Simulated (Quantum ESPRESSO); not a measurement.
**AgBr (Fm-3m): cell and dielectric tensors by ph.x**

Aim: the relaxed cell of AgBr (Fm-3m) and its electronic and static dielectric tensors, which screen a charged defect from its periodic copies.

Main program and level: Quantum ESPRESSO 7.5; Quantum ESPRESSO plane-wave DFT, PBEsol, GBRV 1.5 PBEsol potentials.

### Step 1. The starting structure

It takes space group Fm-3m (No. 225, cubic). The conventional cell has a = 5.784 Å, b = 5.784 Å, c = 5.784 Å, α = 90.00°, β = 90.00°, γ = 90.00°. Nearest to Ag lie 6 Br at 2.89 Å. Nearest to Br lie 6 Ag at 2.89 Å. Farther neighbours and most contacts between anions are not listed.

### Step 2. Relaxing cell and atoms

Linear response needs a structure at rest, so cell and atoms are relaxed first, and a last SCF run takes the basis of the final cell.

pw.in reads:

```
&CONTROL
  calculation = 'vc-relax'
  prefix = 'pwscf'
  outdir = './tmp'
  pseudo_dir = './pseudo'
  tprnfor = .true.
  tstress = .true.
  disk_io = 'low'
  nstep = 70
  forc_conv_thr = 0.00019
  etot_conv_thr = 0.0001
/
&SYSTEM
  ibrav = 0
  nat = 2
  ntyp = 2
  ecutwfc = 40
  ecutrho = 324
  nbnd = 17
  occupations = 'fixed'
/
&ELECTRONS
  conv_thr = 2d-09
  electron_maxstep = 100
  mixing_beta = 0.5
/
&IONS
  ion_dynamics = 'bfgs'
/
&CELL
  press_conv_thr = 0.3
/
ATOMIC_SPECIES
Ag   107.8682 ag_pbesol_v1.4.uspp.F.UPF
Br    79.9040 br_pbesol_v1.4.uspp.F.UPF
CELL_PARAMETERS angstrom
   0.0000000000    2.8921695000    2.8921695000
   2.8921695000    0.0000000000    2.8921695000
   2.8921695000    2.8921695000    0.0000000000
ATOMIC_POSITIONS crystal
Ag     0.0000000000    0.0000000000    0.0000000000
Br     0.5000000000    0.5000000000    0.5000000000
K_POINTS automatic
8 8 8 0 0 0
```

The run is started by

```bash
$ OMP_NUM_THREADS=1 mpirun -n 4 pw.x -nk 4 -in pw.in > pw.out
```

The log of the run:

```text
[shortened: banners, details of potentials and solvers, and blank lines are left out]
     Message from routine setup:
     using ibrav=0 with symmetry is DISCOURAGED, use correct ibrav instead
     K-points division:     npool     =       4
     G-vector sticks info
     bravais-lattice index     =            0
     lattice parameter (alat)  =       7.7293  a.u.
     unit-cell volume          =     326.5110 (a.u.)^3
     number of atoms/cell      =            2
     number of atomic types    =            2
     number of electrons       =        26.00
     number of Kohn-Sham states=           17
     kinetic-energy cutoff     =      40.0000  Ry
     charge density cutoff     =     324.0000  Ry
     scf convergence threshold =      2.0E-09
     mixing beta               =       0.5000
     number of iterations used =            8  plain     mixing
     energy convergence thresh.=      1.0E-04
     force convergence thresh. =      1.9E-04
     press convergence thresh. =      3.0E-01
     Exchange-correlation= SLA  PW   PSX  PSC
                           (   1   4  10   8   0   0   0)
     nstep                     =           70
     crystal axes: (cart. coord. in units of alat)
               a(1) = (   0.000000   0.707107   0.707107 )
               a(2) = (   0.707107   0.000000   0.707107 )
               a(3) = (   0.707107   0.707107   0.000000 )
     PseudoPot. # 1 for Ag read from file:
     ag_pbesol_v1.4.uspp.F.UPF
     Pseudo is Ultrasoft + core correction, Zval = 19.0
[...]
PseudoPot. # 2 for Br read from file:
     br_pbesol_v1.4.uspp.F.UPF
     Pseudo is Ultrasoft + core correction, Zval =  7.0
[...]
atomic species   valence    mass     pseudopotential
     Ag               19.00   107.86820     Ag( 1.00)
     Br                7.00    79.90400     Br( 1.00)
     48 Sym. Ops., with inversion, found
     site n.     atom                  positions (alat units)
         1        Ag     tau(   1) = (   0.0000000   0.0000000   0.0000000  )
         2        Br     tau(   2) = (   0.7071068   0.7071068   0.7071068  )
     number of k points=    29
                       cart. coord. in units 2pi/alat
        k(    1) = (   0.0000000   0.0000000   0.0000000), wk =   0.0039062
        k(    2) = (   0.0883883   0.0883883  -0.0883883), wk =   0.0312500
[...]
Dense  grid:    32311 G-vectors     FFT dimensions: (  45,  45,  45)
     Smooth grid:    11191 G-vectors     FFT dimensions: (  32,  32,  32)
     Check: negative core charge=   -0.000002
     starting charge      25.4999, renormalised to      26.0000
     Self-consistent Calculation
     iteration #  1     ecut=    40.00 Ry     beta= 0.50
     total energy              =    -335.79167329 Ry
     estimated scf accuracy    <       0.71617511 Ry
     iteration #  2     ecut=    40.00 Ry     beta= 0.50
[...]
total energy              =    -336.09873263 Ry
     estimated scf accuracy    <          5.1E-09 Ry
     iteration #  9     ecut=    40.00 Ry     beta= 0.50
[...]
k = 0.0000 0.0000 0.0000 (  1411 PWs)   bands (ev):
   -82.3001 -45.8401 -45.8401 -45.8401  -7.2689   4.9782   4.9782   4.9799
     4.9799   4.9799   5.8366   5.8366   5.8366   8.2100  17.5321  17.5321
[...]
k = 0.0884 0.0884-0.0884 (  1411 PWs)   bands (ev):
   -82.3001 -45.8403 -45.8401 -45.8401  -7.2110   4.5941   4.5941   4.6318
     5.0215   5.0215   5.4733   6.2867   6.2867   9.0677  16.1714  17.1481
[...]
[... the bands of further k-points are left out ...]
     highest occupied, lowest unoccupied level (ev):     7.7016    8.2100
!    total energy              =    -336.09873264 Ry
     estimated scf accuracy    <          2.9E-11 Ry
[...]
convergence has been achieved in   9 iterations
     Forces acting on atoms (cartesian axes, Ry/au):
[...]
enthalpy           new  =    -336.0987326354 Ry
     new trust radius        =       0.0193518145 bohr
[...]
new unit-cell volume =    321.29384 a.u.^3 (    47.61084 Ang^3 )
[...]
CELL_PARAMETERS (angstrom)
  -0.000000000   2.876682528   2.876682528
   2.876682528  -0.000000000   2.876682528
[...]
ATOMIC_POSITIONS (crystal)
Ag               0.0000000000       -0.0000000000       -0.0000000000
Br               0.5000000000        0.5000000000        0.5000000000
[...]
Self-consistent Calculation
[...]
k = 0.0000 0.0000 0.0000 (  1411 PWs)   bands (ev):
[...]
k = 0.0896 0.0896-0.0896 (  1411 PWs)   bands (ev):
[...]
[... the bands of further k-points are left out ...]
     highest occupied, lowest unoccupied level (ev):     8.3815    8.8797
!    total energy              =    -336.10079954 Ry
[...]
convergence has been achieved in   7 iterations
     Forces acting on atoms (cartesian axes, Ry/au):
[...]
Total force =     0.000000     Total SCF correction =     0.000000
          total   stress  (Ry/bohr**3)                   (kbar)     P=      -14.60
[...]
number of scf cycles    =   3
     number of bfgs steps    =   2
     enthalpy           old  =    -336.0997431981 Ry
     enthalpy           new  =    -336.1007995422 Ry
     CASE: enthalpy          _new < enthalpy          _old
     new trust radius        =       0.0370964397 bohr
[...]
new unit-cell volume =    303.82207 a.u.^3 (    45.02179 Ang^3 )
[...]
CELL_PARAMETERS (angstrom)
[...]
ATOMIC_POSITIONS (crystal)
[...]
Self-consistent Calculation
[...]
k = 0.0000 0.0000 0.0000 (  1411 PWs)   bands (ev):
[...]
k = 0.0904 0.0904-0.0904 (  1411 PWs)   bands (ev):
[...]
[... the bands of further k-points are left out ...]
     highest occupied, lowest unoccupied level (ev):     8.8678    9.3638
!    total energy              =    -336.10124487 Ry
[...]
convergence has been achieved in   5 iterations
     Forces acting on atoms (cartesian axes, Ry/au):
[...]
Total force =     0.000000     Total SCF correction =     0.000000
          total   stress  (Ry/bohr**3)                   (kbar)     P=       -0.12
[...]
bfgs converged in   5 scf cycles and   4 bfgs steps
[...]
End of BFGS Geometry Optimization
     Final enthalpy           =    -336.1012448685 Ry
[...]
new unit-cell volume =    304.95707 a.u.^3 (    45.18998 Ang^3 )
[...]
CELL_PARAMETERS (angstrom)
[...]
ATOMIC_POSITIONS (crystal)
[...]
Self-consistent Calculation
[...]
c_bands:  2 eigenvalues not converged
     c_bands:  1 eigenvalues not converged
     c_bands:  2 eigenvalues not converged
[...]
End of self-consistent calculation
          k = 0.0000 0.0000 0.0000 (  1291 PWs)   bands (ev):
   -81.3788 -44.9205 -44.9205 -44.9205  -6.5560   5.8399   5.8399   5.8399
     5.8401   5.8401   6.7539   6.7539   6.7539   9.3643  18.6824  18.6824
    18.6824
          k = 0.0904 0.0904-0.0904 (  1309 PWs)   bands (ev):
   -81.3788 -44.9209 -44.9208 -44.9208  -6.4860   5.4075   5.4075   5.4395
     5.8891   5.8891   6.3880   7.2642   7.2642  10.2709  17.2820  18.3305
    18.3305
     [... the bands of further k-points are left out ...]
     highest occupied, lowest unoccupied level (ev):     8.8677    9.3643
!    total energy              =    -336.10024055 Ry
[...]
The total energy is the sum of the following terms:
     one-electron contribution =    -187.74658793 Ry
     hartree contribution      =     103.14238385 Ry
     xc contribution           =     -48.43531367 Ry
     ewald contribution        =    -203.06072280 Ry
     convergence has been achieved in  11 iterations
     Forces acting on atoms (cartesian axes, Ry/au):
     atom    1 type  1   force =     0.00000000    0.00000000    0.00000000
     atom    2 type  2   force =    -0.00000000    0.00000000   -0.00000000
     Total force =     0.000000     Total SCF correction =     0.000000
          total   stress  (Ry/bohr**3)                   (kbar)     P=       -0.08
  -0.00000052   0.00000000   0.00000000           -0.08        0.00        0.00
   0.00000000  -0.00000052   0.00000000            0.00       -0.08        0.00
[...]
JOB DONE.
```

It took 24 s on 4 MPI ranks of Arm Neoverse V1, shared host; peak memory 0.35 GiB.

The volume goes from 48.38 to 45.19 Å³, a change of -6.6 %.

### Step 3. Response to a field and to displacements

After an SCF run on the relaxed cell, ph.x solves the response to a uniform field (electronic tensor, Born charges) and to each displacement at the zone centre; dynmat.x imposes the sum rule and adds the polar modes' share, which gives the static tensor.

pw.in reads:

```
&CONTROL
  calculation = 'scf'
  prefix = 'pwscf'
  outdir = './tmp'
  pseudo_dir = './pseudo'
  tprnfor = .true.
  disk_io = 'low'
/
&SYSTEM
  ibrav = 0
  nat = 2
  ntyp = 2
  ecutwfc = 40
  ecutrho = 324
  nbnd = 17
  occupations = 'fixed'
/
&ELECTRONS
  conv_thr = 2d-09
  electron_maxstep = 100
  mixing_beta = 0.5
/
ATOMIC_SPECIES
Ag   107.8682 ag_pbesol_v1.4.uspp.F.UPF
Br    79.9040 br_pbesol_v1.4.uspp.F.UPF
CELL_PARAMETERS angstrom
   0.0000000000    2.8270752719    2.8270752719
   2.8270752719    0.0000000000    2.8270752719
   2.8270752719    2.8270752719    0.0000000000
ATOMIC_POSITIONS crystal
Ag     0.0000000000    0.0000000000    0.0000000000
Br     0.5000000000    0.5000000000    0.5000000000
K_POINTS automatic
8 8 8 0 0 0
```

ph.in reads:

```
dielectric tensors
&INPUTPH
  prefix = 'pwscf'
  outdir = './tmp'
  tr2_ph = 1d-15
  epsil = .true.
  trans = .true.
  fildyn = 'dyn'
  alpha_mix(1) = 0.5
/
0.0 0.0 0.0
```

dynmat.in reads:

```
&INPUT
  fildyn = 'dyn'
  asr = 'crystal'
  lperm = .true.
/
```

The run is started by

```bash
$ OMP_NUM_THREADS=1 mpirun -n 4 pw.x -nk 4 -in pw.in > pw.out
$ OMP_NUM_THREADS=1 mpirun -n 4 ph.x -nk 4 -in ph.in > ph.out
$ OMP_NUM_THREADS=1 dynmat.x -in dynmat.in > dynmat.out
```

The log of the run:

```text
[shortened: banners, details of potentials and solvers, and blank lines are left out]
[banner, memory and clock lines left out]
     ./tmp/pwscf.save/
     IMPORTANT: XC functional enforced from input :
     Exchange-correlation= PBESOL
                           (   1   4  10   8   0   0   0)
     Any further DFT definition will be discarded
     Please, verify this is what you really want
     G-vector sticks info
     Check: negative core charge=   -0.000002
     Number and degeneracy of irreps per q-point
       N         xq(1)         xq(2)         xq(3)   N irreps
       1   0.000000000   0.000000000   0.000000000       2
        3   3
     Calculation of q =    0.0000000   0.0000000   0.0000000
     dielectric tensors
     bravais-lattice index     =            0
     lattice parameter (alat)  =       7.5553  a.u.
     unit-cell volume          =     304.9571 (a.u.)^3
     number of atoms/cell      =            2
     number of atomic types    =            2
     kinetic-energy cut-off    =      40.0000  Ry
     charge density cut-off    =     324.0000  Ry
     convergence threshold     =      1.0E-15
     beta                      =       0.5000
     number of iterations used =            4
     Exchange-correlation= PBESOL
                           (   1   4  10   8   0   0   0)
     crystal axes: (cart. coord. in units of alat)
               a(1) = (  0.0000  0.7071  0.7071 )
               a(2) = (  0.7071  0.0000  0.7071 )
               a(3) = (  0.7071  0.7071  0.0000 )
     Atoms inside the unit cell:
     site n.  atom      mass           positions (alat units)
        1  Ag    107.8682   tau(    1) = (    0.00000    0.00000    0.00000  )
        2  Br     79.9040   tau(    2) = (    0.70711    0.70711    0.70711  )
     Computing dynamical matrix for
                    q = (   0.0000000   0.0000000   0.0000000 )
     49 Sym.Ops. (with q -> -q+G )
     G cutoff =  468.4764  (  30155 G-vectors)     FFT grid: ( 45, 45, 45)
     G cutoff =  231.3464  (  10417 G-vectors)  smooth grid: ( 32, 32, 32)
     number of k points=    29
                       cart. coord. in units 2pi/alat
        k(    1) = (   0.0000000   0.0000000   0.0000000), wk =   0.0039062
        k(    2) = (   0.0883883   0.0883883  -0.0883883), wk =   0.0312500
[...]
PseudoPot. # 1 for Ag read from file:
     ag_pbesol_v1.4.uspp.F.UPF
     Pseudo is Ultrasoft + core correction, Zval = 19.0
[...]
PseudoPot. # 2 for Br read from file:
     br_pbesol_v1.4.uspp.F.UPF
     Pseudo is Ultrasoft + core correction, Zval =  7.0
[...]
Mode symmetry, O_h (m-3m)  point group:
     Electric field:
     Dielectric constant
     Born effective charges as d Force / d E
     Atomic displacements:
     There are    2 irreducible representations
     Representation     1      3 modes -  To be done
     Representation     2      3 modes -  To be done
     Alpha used in Ewald sum =   2.8000
     Electric Fields Calculation
      thresh= 1.000E-02 alpha_mix =  0.500 |ddv_scf|^2 =  7.450E-08
      thresh= 2.729E-05 alpha_mix =  0.500 |ddv_scf|^2 =  2.825E-09
      thresh= 5.315E-06 alpha_mix =  0.500 |ddv_scf|^2 =  2.916E-10
      thresh= 1.708E-06 alpha_mix =  0.500 |ddv_scf|^2 =  2.326E-11
      thresh= 4.823E-07 alpha_mix =  0.500 |ddv_scf|^2 =  2.520E-13
      thresh= 5.020E-08 alpha_mix =  0.500 |ddv_scf|^2 =  3.910E-15
      thresh= 6.253E-09 alpha_mix =  0.500 |ddv_scf|^2 =  4.587E-16
     End of electric fields calculation
          Dielectric constant in cartesian axis
          (       6.594633488       0.000000000       0.000000000 )
          (       0.000000000       6.594633488       0.000000000 )
          (       0.000000000       0.000000000       6.594633488 )
          Effective charges (d Force / dE) in cartesian axis without acoustic sum rule applied (asr)
           atom    1  Ag    Mean Z*:        1.50106
      Ex  (        1.50106        0.00000        0.00000 )
      Ey  (        0.00000        1.50106        0.00000 )
      Ez  (        0.00000        0.00000        1.50106 )
           atom    2  Br    Mean Z*:       -1.50983
      Ex  (       -1.50983       -0.00000       -0.00000 )
      Ey  (       -0.00000       -1.50983       -0.00000 )
      Ez  (       -0.00000       -0.00000       -1.50983 )
          Effective charges Sum: Mean:       -0.00877
             -0.00877        0.00000        0.00000
              0.00000       -0.00877        0.00000
[...]
Effective charges (d Force / dE) in cartesian axis with asr applied:
           atom    1  Ag    Mean Z*:        1.50544
      E*x (        1.50544        0.00000        0.00000 )
      E*y (        0.00000        1.50544        0.00000 )
      E*z (        0.00000        0.00000        1.50544 )
           atom    2  Br    Mean Z*:       -1.50544
      E*x (       -1.50544       -0.00000       -0.00000 )
      E*y (       -0.00000       -1.50544       -0.00000 )
      E*z (       -0.00000       -0.00000       -1.50544 )
     Representation #   1 modes #   1   2   3
     Self-consistent Calculation
[...]
Self-consistent Calculation
      thresh= 1.000E-02 alpha_mix =  0.500 |ddv_scf|^2 =  4.845E-06
      thresh= 2.201E-04 alpha_mix =  0.500 |ddv_scf|^2 =  7.966E-08
      thresh= 2.822E-05 alpha_mix =  0.500 |ddv_scf|^2 =  1.937E-09
      thresh= 4.401E-06 alpha_mix =  0.500 |ddv_scf|^2 =  9.137E-11
      thresh= 9.559E-07 alpha_mix =  0.500 |ddv_scf|^2 =  6.149E-13
      thresh= 7.842E-08 alpha_mix =  0.500 |ddv_scf|^2 =  7.744E-15
      thresh= 8.800E-09 alpha_mix =  0.500 |ddv_scf|^2 =  1.200E-15
      thresh= 3.463E-09 alpha_mix =  0.500 |ddv_scf|^2 =  2.539E-18
     End of self-consistent calculation
     Convergence has been achieved
     Number of q in the star =    1
     List of q in the star:
          1   0.000000000   0.000000000   0.000000000
          Dielectric constant in cartesian axis
          (       6.594633488       0.000000000       0.000000000 )
          (       0.000000000       6.594633488       0.000000000 )
          (       0.000000000       0.000000000       6.594633488 )
          Effective charges (d Force / dE) in cartesian axis without acoustic sum rule applied (asr)
           atom    1  Ag    Mean Z*:        1.50106
      Ex  (        1.50106        0.00000        0.00000 )
      Ey  (        0.00000        1.50106        0.00000 )
      Ez  (        0.00000        0.00000        1.50106 )
           atom    2  Br    Mean Z*:       -1.50983
      Ex  (       -1.50983       -0.00000       -0.00000 )
      Ey  (       -0.00000       -1.50983       -0.00000 )
      Ez  (       -0.00000       -0.00000       -1.50983 )
          Effective charges Sum: Mean:       -0.00877
             -0.00877        0.00000        0.00000
              0.00000       -0.00877        0.00000
[...]
Effective charges (d Force / dE) in cartesian axis with asr applied:
           atom    1  Ag    Mean Z*:        1.50544
      E*x (        1.50544        0.00000        0.00000 )
      E*y (        0.00000        1.50544        0.00000 )
      E*z (        0.00000        0.00000        1.50544 )
           atom    2  Br    Mean Z*:       -1.50544
      E*x (       -1.50544       -0.00000       -0.00000 )
      E*y (       -0.00000       -1.50544       -0.00000 )
      E*z (       -0.00000       -0.00000       -1.50544 )
     Diagonalizing the dynamical matrix
     q = (    0.000000000   0.000000000   0.000000000 )
 **************************************************************************
     freq (    1) =      -0.263683 [THz] =      -8.795521 [cm-1]
     freq (    2) =      -0.263683 [THz] =      -8.795521 [cm-1]
     freq (    3) =      -0.263683 [THz] =      -8.795521 [cm-1]
     freq (    4) =       2.762083 [THz] =      92.133170 [cm-1]
     freq (    5) =       2.762083 [THz] =      92.133170 [cm-1]
     freq (    6) =       2.762083 [THz] =      92.133170 [cm-1]
 **************************************************************************
     Mode symmetry, O_h (m-3m)  point group:
     freq (   1-   3) =         -8.8  [cm-1]   --> T_1u G_15  G_4- I
     freq (   4-   6) =         92.1  [cm-1]   --> T_1u G_15  G_4- I
     INITIALIZATION:
     DIELECTRIC CONSTANT AND EFFECTIVE CHARGES:
     DYNAMICAL MATRIX:
      Additional routines
```

It took 96 s on 4 MPI ranks; peak memory 0.45 GiB; 6.4 min of CPU time.

dynmat.x ends with

```
# mode   [cm-1]    [THz]      IR
    1     -0.00   -0.0000    0.0000
    2      0.00    0.0000    0.0000
    3      0.00    0.0000    0.0000
    4     92.11    2.7615    1.1391
    5     92.11    2.7615    1.1391
    6     92.11    2.7615    1.1391

Electronic dielectric permittivity tensor (relative, adimensional)
         6.594633    0.000000    0.000000
         0.000000    6.594633    0.000000
         0.000000    0.000000    6.594633

 ... with zone-center polar mode contributions
        12.930802   -0.000000    0.000000
         0.000000   12.930802   -0.000000
         0.000000   -0.000000   12.930802
```

Electronic dielectric tensor:

```
6.59 0.00 0.00
0.00 6.59 0.00
0.00 0.00 6.59
```

Static dielectric tensor:

```
12.93  0.00  0.00
 0.00 12.93  0.00
 0.00  0.00 12.93
```

Optical modes at the zone centre without the long-range field (cm⁻¹): 92, 92, 92.

### Step 4. Summary of results

```yaml
electronic_dielectric_constant_mean: 6.59
static_dielectric_constant_mean: 12.93
lowest_optical_mode: 92 cm⁻¹
highest_optical_mode_without_the_long_range_field: 92 cm⁻¹
```

What this shows: The electrons alone screen by 6.59 on average and the ions raise this to 12.93, so the ions give 49 % of the static constant. All optical modes are real, so the cell is stable against zone-centre distortions; other wavevectors weren't tested. A semilocal functional tends to give too large an electronic constant, the mesh wasn't converged for it, and all is harmonic and at 0 K.

[Logs are printed without paths, hosts, clocks, repeated set-up lines and the standing remarks that a program may print on its own settings, such as how far it seeks lower states.]

[Hosts, paths, dates, database ids (printed as entryN), source tags and the programs' standing remarks are cut or masked in the printed files.]
